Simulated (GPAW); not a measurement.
**Dielectric function and optical constants of MnO2 (Pyrolusite)**

Aim: the dielectric function of MnO2 (Pyrolusite), and the optical constants that follow from it.

Method: DFT, PBE, plane-wave PAW (GPAW data sets), scalar-relativistic, RPA, optical limit, in GPAW 26.7.0.

This is a report of a sequence of runs, with most program output left out.

## (1) The structure

It takes space group P4_2/mnm (No. 136, tetragonal). The conventional cell has a = 4.398 Å, b = 4.398 Å, c = 2.873 Å, α = 90.00°, β = 90.00°, γ = 90.00°. Nearest to Mn lie 6 O at 1.88 to 1.90 Å. Nearest to O lie 3 Mn at 1.88 to 1.90 Å. Farther neighbours and most contacts between anions are not listed.

As a file:

```cif
data_structure
_symmetry_space_group_name_H-M 'P4_2/mnm'
_symmetry_Int_Tables_number 136
_cell_length_a 4.3983
_cell_length_b 4.3983
_cell_length_c 2.8730
_cell_angle_alpha 90.000
_cell_angle_beta 90.000
_cell_angle_gamma 90.000
_cell_volume 55.58
loop_
_atom_site_label
_atom_site_type_symbol
_atom_site_symmetry_multiplicity
_atom_site_Wyckoff_symbol
_atom_site_fract_x
_atom_site_fract_y
_atom_site_fract_z
_atom_site_occupancy
Mn1 Mn 2 a 0.50000 0.50000 0.50000 1
O1 O 4 f 0.80515 0.19485 0.50000 1
```

## (2) Ground state

The self-consistent density comes first; it also tells whether there is a gap, which decides the occupations and the need for a Drude term.

This step: DFT, PBE, plane-wave PAW (GPAW data sets), scalar-relativistic, ground state (GPAW 26.7.0).

gs.py

```python
from ase import Atoms
from ase.dft.bandgap import bandgap
from gpaw import GPAW, PW, FermiDirac

atoms = Atoms(['Mn', 'Mn', 'O', 'O', 'O', 'O'],
              cell=[[4.398300000000, 0.000000000000, 0.000000000000],
                    [0.000000000000, 4.398300000000, 0.000000000000],
                    [0.000000000000, 0.000000000000, 2.873000000000]],
              scaled_positions=[[0.500000000000, 0.500000000000, 0.500000000000],
                                [0.000000000000, 0.000000000000, 0.000000000000],
                                [0.805150000000, 0.194850000000, 0.500000000000],
                                [0.694850000000, 0.694850000000, 0.000000000000],
                                [0.194850000000, 0.805150000000, 0.500000000000],
                                [0.305150000000, 0.305150000000, 0.000000000000]],
              pbc=[True, True, True])
atoms.set_initial_magnetic_moments([4.0, 4.0, 0.0, 0.0, 0.0, 0.0])
atoms.calc = GPAW(mode=PW(450), xc='PBE', kpts={'size': (5, 5, 8), 'gamma': True},
                  occupations=FermiDirac(0.05), maxiter=150, txt='gs.txt')
print('energy (eV)', atoms.get_potential_energy())
print('Fermi level (eV)', atoms.calc.get_fermi_level())
print('valence electrons', atoms.calc.get_number_of_electrons())
print('gap (eV)', bandgap(atoms.calc, output=None)[0])
print('direct gap (eV)', bandgap(atoms.calc, direct=True, output=None)[0])
print('moments', atoms.get_magnetic_moments().round(3).tolist())
atoms.calc.write('gs.gpw')
```

On the command line:

```console
> OMP_NUM_THREADS=1 python gs.py
```

The job ended after 98 s (1 thread of Arm Neoverse V2, shared host; peak memory 0.23 GiB).

Numbers from this step:

```
energy       : -46.18 eV
Fermi energy : 6.495 eV
electrons    : 54
site moments : 2.684, 2.685, 0.073, 0.073, 0.073, 0.073 μB
```

There are states at the Fermi level within the smearing, so the occupations stay smeared and the carriers get a Drude term.

## (3) Bands for the response

At the fixed density, many empty bands are solved on the mesh of the response, since the spectrum sums over them.

This step: DFT, PBE, plane-wave PAW (GPAW data sets), scalar-relativistic, bands at fixed density (GPAW 26.7.0).

nscf.py

```python
from ase.dft.bandgap import bandgap
from gpaw import GPAW, FermiDirac

calc = GPAW('gs.gpw').fixed_density(kpts={'size': (8, 8, 14), 'gamma': True}, nbands=54, convergence={'bands': 48},
                                    occupations=FermiDirac(0.05), txt='nscf.txt')
print('gap (eV)', bandgap(calc, output=None)[0])
print('direct gap (eV)', bandgap(calc, direct=True, output=None)[0])
print('top band over the Fermi level (eV)', min(calc.get_eigenvalues(kpt=k)[47] for k in range(len(calc.get_ibz_k_points()))) - calc.get_fermi_level())
calc.write('full.gpw', mode='all')
```

On the command line:

```console
> OMP_NUM_THREADS=1 python nscf.py
```

Elapsed: 5.8 min, on 1 thread; peak memory 0.59 GiB.

## (4) Dielectric function, RPA

Transitions between filled and empty bands, summed over the zone, give the optical response, so mesh, band count and broadening shape it.

The induced potential is part of this response.

This step: DFT, PBE, plane-wave PAW (GPAW data sets), scalar-relativistic, RPA, optical limit (GPAW 26.7.0).

df.py

```python
from gpaw.response.df import DielectricFunction

df = DielectricFunction('full.gpw', frequencies={'type': 'nonlinear', 'domega0': 0.03, 'omega2': 8},
                        ecut=50,
                        eta=0.2,
                        nbands=48,
                        rate=0.05,
                        txt='df.txt')
for direction in ['x', 'z']:
    df.get_dielectric_function(xc='RPA', direction=direction, filename=f'df_{direction}.csv')
```

On the command line:

```console
> OMP_NUM_THREADS=1 python df.py
```

Wall time 1.8 min (1 thread); peak memory 0.33 GiB.

Some rows of df_x.csv (energy; Re and Im without local fields; Re and Im with them):

```text
0.000000, 81.848686, 0.000000, 81.632466, 0.000000
0.555532, 9.873156, 0.702506, 9.646747, 0.694201
1.143969, 11.603335, 1.972807, 11.338790, 1.935482
1.768324, 11.624615, 6.017919, 11.282974, 5.890023
2.431988, 6.909348, 8.641797, 6.779826, 8.225414
3.138794, 4.978100, 7.670938, 4.991857, 7.468346
3.893091, 3.260893, 6.813478, 3.270236, 6.568781
4.699832, 2.246453, 6.331404, 2.296906, 6.230667
5.564682, 0.156022, 5.675549, 0.192553, 5.568826
6.494155, -0.953095, 4.767963, -0.863829, 4.602581
7.495775, -1.253509, 2.289729, -1.048557, 2.433378
8.578281, -0.170846, 1.149389, -0.126788, 1.296888
9.751884, 0.474512, 0.844154, 0.449622, 0.956042
11.028587, 1.200655, 0.708835, 1.035004, 0.789805
12.422601, 1.460537, 1.030232, 1.321926, 1.008612
13.950874, 1.533479, 1.426250, 1.390046, 1.344476
15.633783, 1.369258, 1.677149, 1.333237, 1.520851
17.496047, 1.334334, 1.650388, 1.243025, 1.433838
19.567954, 0.761684, 2.281216, 0.993243, 1.842469
```

Sum at mesh points, not converged in k. The Im ε by photon energy; read off at these points:

| photon energy (eV) | E ∥ x | E ∥ z |
| --- | --- | --- |
| 0.50 | 0.669 | 0.811 |
| 1.00 | 1.38 | 1.62 |
| 1.50 | 4.21 | 4.29 |
| 2.00 | 7.61 | 7.64 |
| 2.24 | 8.30 | 7.83 |
| 2.50 | 8.08 | 8.74 |
| 3.00 | 7.26 | 8.70 |
| 3.50 | 7.15 | 8.89 |
| 4.00 | 6.60 | 8.67 |
| 4.24 | 6.64 | 9.19 |
| 4.50 | 6.26 | 8.57 |
| 5.00 | 6.63 | 7.65 |
| 5.50 | 5.74 | 7.06 |
| 6.00 | 4.87 | 6.50 |
| 6.50 | 4.58 | 6.46 |
| 7.00 | 3.31 | 5.80 |
| 7.50 | 2.42 | 3.93 |
| 8.00 | 1.66 | 2.53 |
| 8.50 | 1.32 | 1.75 |
| 9.00 | 1.15 | 1.14 |
| 9.50 | 1.01 | 0.913 |
| 10.00 | 0.885 | 0.707 |
| 10.50 | 0.790 | 0.591 |
| 11.00 | 0.786 | 0.507 |
| 11.50 | 0.843 | 0.553 |
| 12.00 | 1.01 | 0.760 |
| 12.50 | 1.01 | 0.768 |
| 13.00 | 1.10 | 0.729 |
| 13.50 | 1.13 | 0.809 |
| 14.00 | 1.34 | 0.990 |
| 14.50 | 1.25 | 1.04 |
| 15.00 | 1.31 | 1.21 |
| 15.50 | 1.47 | 1.37 |
| 16.00 | 1.47 | 1.55 |
| 16.50 | 1.33 | 1.66 |
| 17.00 | 1.40 | 1.94 |
| 17.50 | 1.43 | 1.92 |
| 18.00 | 1.52 | 1.94 |
| 18.50 | 1.57 | 2.15 |
| 19.00 | 1.69 | 1.89 |
| 19.50 | 1.83 | 1.70 |
| 20.00 | 1.86 | 1.70 |
| 20.50 | 1.84 | 1.67 |
| 21.00 | 1.73 | 1.62 |

Values under 1 per cm are given as 1; sum at mesh points, not converged in k. Table of absorption coefficient by photon energy:

| photon energy (eV) | E ∥ x (1/cm) | E ∥ z (1/cm) |
| --- | --- | --- |
| 1 | 21171 | 23312 |
| 2 | 2.3e5 | 2.2e5 |
| 3 | 4.1e5 | 4.4e5 |
| 4 | 5.8e5 | 6.7e5 |
| 5 | 8.2e5 | 8.9e5 |
| 6 | 9.6e5 | 1.1e6 |
| 7 | 1.1e6 | 1.4e6 |
| 8 | 8.9e5 | 1.4e6 |
| 9 | 6.6e5 | 1.1e6 |
| 10 | 5.1e5 | 7.2e5 |
| 11 | 4.1e5 | 3.7e5 |
| 12 | 5.1e5 | 4.3e5 |
| 13 | 5.9e5 | 4.3e5 |
| 14 | 7.4e5 | 5.6e5 |
| 15 | 7.7e5 | 6.9e5 |
| 16 | 9.7e5 | 9.3e5 |
| 17 | 9.6e5 | 1.2e6 |
| 18 | 1.1e6 | 1.4e6 |
| 19 | 1.3e6 | 1.7e6 |
| 20 | 1.6e6 | 1.6e6 |
| 21 | 1.7e6 | 1.7e6 |

The loss function −Im 1/ε at q → 0 has structure finer than the step of the table below, so its rows give means over 1 eV, whole bins alone (the curve runs from 0.305 to 21.2 eV). Peaks (eV: height): E ∥ x 9.5: 0.888; E ∥ z 10.4: 1.64.

Sum at mesh points, not converged in k. The loss function −Im 1/ε at q → 0 by energy loss; means over each step:

| energy loss (eV) | E ∥ x | E ∥ z |
| --- | --- | --- |
| 1 | 0.0134 | 0.0121 |
| 2 | 0.0493 | 0.0394 |
| 3 | 0.0915 | 0.0694 |
| 4 | 0.124 | 0.0928 |
| 5 | 0.149 | 0.126 |
| 6 | 0.198 | 0.150 |
| 7 | 0.275 | 0.158 |
| 8 | 0.531 | 0.226 |
| 9 | 0.840 | 0.470 |
| 10 | 0.797 | 1.26 |
| 11 | 0.488 | 1.09 |
| 12 | 0.368 | 0.496 |
| 13 | 0.351 | 0.391 |
| 14 | 0.356 | 0.320 |
| 15 | 0.358 | 0.302 |
| 16 | 0.407 | 0.320 |
| 17 | 0.399 | 0.349 |
| 18 | 0.400 | 0.396 |
| 19 | 0.405 | 0.490 |
| 20 | 0.450 | 0.548 |

Sum at mesh points, not converged in k. The reflectivity at normal incidence by photon energy; read off at these points:

| photon energy (eV) | E ∥ x (%) | E ∥ z (%) |
| --- | --- | --- |
| 0.50 | 26.0 | 28.6 |
| 1.00 | 28.8 | 31.1 |
| 1.50 | 32.0 | 33.7 |
| 2.00 | 33.8 | 34.9 |
| 2.10 | 33.8 | 34.5 |
| 2.50 | 32.3 | 34.8 |
| 3.00 | 30.3 | 33.7 |
| 3.50 | 30.2 | 33.9 |
| 4.00 | 29.0 | 33.8 |
| 4.50 | 28.9 | 35.5 |
| 5.00 | 31.3 | 34.1 |
| 5.50 | 32.1 | 34.6 |
| 6.00 | 31.1 | 33.4 |
| 6.50 | 34.6 | 37.8 |
| 6.66 | 35.3 | 38.1 |
| 7.00 | 34.4 | 40.6 |
| 7.50 | 34.2 | 49.2 |
| 8.00 | 29.3 | 48.4 |
| 8.50 | 21.4 | 47.8 |
| 9.00 | 14.8 | 45.8 |
| 9.50 | 10.5 | 36.7 |
| 10.00 | 6.87 | 27.6 |
| 10.50 | 3.98 | 13.8 |
| 11.00 | 3.14 | 5.46 |
| 11.50 | 3.29 | 2.24 |
| 12.00 | 4.33 | 2.94 |
| 12.50 | 4.32 | 3.12 |
| 13.00 | 4.90 | 2.61 |
| 13.50 | 5.11 | 3.17 |
| 14.00 | 6.42 | 4.21 |
| 14.50 | 5.87 | 4.55 |
| 15.00 | 6.22 | 5.63 |
| 15.50 | 7.30 | 6.58 |
| 16.00 | 7.67 | 7.72 |
| 16.50 | 6.59 | 8.39 |
| 17.00 | 6.96 | 10.5 |
| 17.50 | 7.25 | 10.9 |
| 18.00 | 7.89 | 11.4 |
| 18.50 | 8.28 | 13.7 |
| 19.00 | 9.25 | 14.6 |
| 19.50 | 10.7 | 12.9 |
| 20.00 | 11.8 | 13.3 |
| 20.50 | 13.1 | 14.0 |
| 21.00 | 13.5 | 14.3 |

Sum at mesh points, not converged in k. Im ε, E ∥ x against photon energy; read off at these points:

| photon energy (eV) | without local fields | with local fields |
| --- | --- | --- |
| 1.0 | 1.41 | 1.38 |
| 2.0 | 7.82 | 7.61 |
| 2.2 | 8.63 | 8.27 |
| 2.3 | 8.70 | 8.29 |
| 3.0 | 7.49 | 7.26 |
| 4.0 | 6.83 | 6.60 |
| 5.0 | 6.76 | 6.63 |
| 6.0 | 5.03 | 4.87 |
| 7.0 | 3.43 | 3.31 |
| 8.0 | 1.54 | 1.66 |
| 9.0 | 1.03 | 1.15 |
| 10.0 | 0.757 | 0.885 |
| 11.0 | 0.699 | 0.786 |
| 12.0 | 1.02 | 1.01 |
| 13.0 | 1.14 | 1.10 |
| 14.0 | 1.42 | 1.34 |
| 15.0 | 1.49 | 1.31 |
| 16.0 | 1.58 | 1.47 |
| 17.0 | 1.59 | 1.40 |
| 18.0 | 1.78 | 1.52 |
| 19.0 | 2.12 | 1.69 |
| 19.6 | 2.28 | 1.84 |
| 20.0 | 2.22 | 1.86 |
| 21.0 | 1.76 | 1.73 |

At chosen wavelengths:

| wavelength (nm) | n x | k x | R (%) x | 1/α x | n z | k z | R (%) z | 1/α z |
| --- | --- | --- | --- | --- | --- | --- | --- | --- |
| 1550 | 3.21 | 0.150 | 27.7 | 823 nm | 3.42 | 0.170 | 30.1 | 724 nm |
| 1064 | 3.39 | 0.301 | 30.0 | 281 nm | 3.58 | 0.320 | 32.1 | 265 nm |
| 633 | 3.39 | 1.088 | 33.8 | 46 nm | 3.56 | 1.056 | 35.0 | 48 nm |
| 532 | 3.05 | 1.358 | 33.1 | 31 nm | 3.37 | 1.198 | 34.4 | 35 nm |
| 450 | 2.72 | 1.335 | 30.3 | 27 nm | 3.12 | 1.417 | 34.2 | 25 nm |
| 365 | 2.49 | 1.471 | 30.6 | 20 nm | 2.87 | 1.533 | 33.8 | 19 nm |
| 248 | 2.04 | 1.623 | 31.3 | 12 nm | 2.16 | 1.766 | 34.1 | 11 nm |

In reflection the computed colour is grey: x = 0.317, y = 0.334, luminous reflectivity 34 %.

## (5) Results

**Reading.** At this level (PBE, RPA) MnO2 is a metal. The mesh is too coarse to trust the carriers' weight, the reflectivity or the colour to better than tens of per cent. In reflection the computed colour is grey: x = 0.317, y = 0.334, luminous reflectivity 34 %. The carriers' damping of 0.05 eV is typed, not computed; it shapes the response at the lowest energies. The magnetic state comes from one start and need not be the lowest. The curves end at 21 eV, about where the summed bands run out. In this version of GPAW the matrix elements of the optical limit are incomplete, which can lower ε − 1 by up to a tenth where first-row anions or d states rule, and shift it by more in d metals. GPAW's carrier term has the form −ωp²/(ω + i·rate)², which damps like twice the rate and fails at low energy, so the curves leave the lowest energies out. The sum runs over mesh points 0.18 Å⁻¹ apart with no interpolation, so peaks are partly noise of the mesh, and the Drude plasma energy, a sum over the Fermi surface, isn't converged. Besides steps told in other documents, this task had 1 step that the program refused or didn't finish; those not told in a step above aren't shown.

[Machine, clock and banner lines and Python warnings are left out of the logs.]

[Logs are printed without paths, hosts, clocks, repeated set-up lines and the standing remarks that a program may print on its own settings, such as how far it seeks lower states.]

[Hosts, paths, dates, database ids (printed as entryN), source tags and the programs' standing remarks are cut or masked in the printed files.]
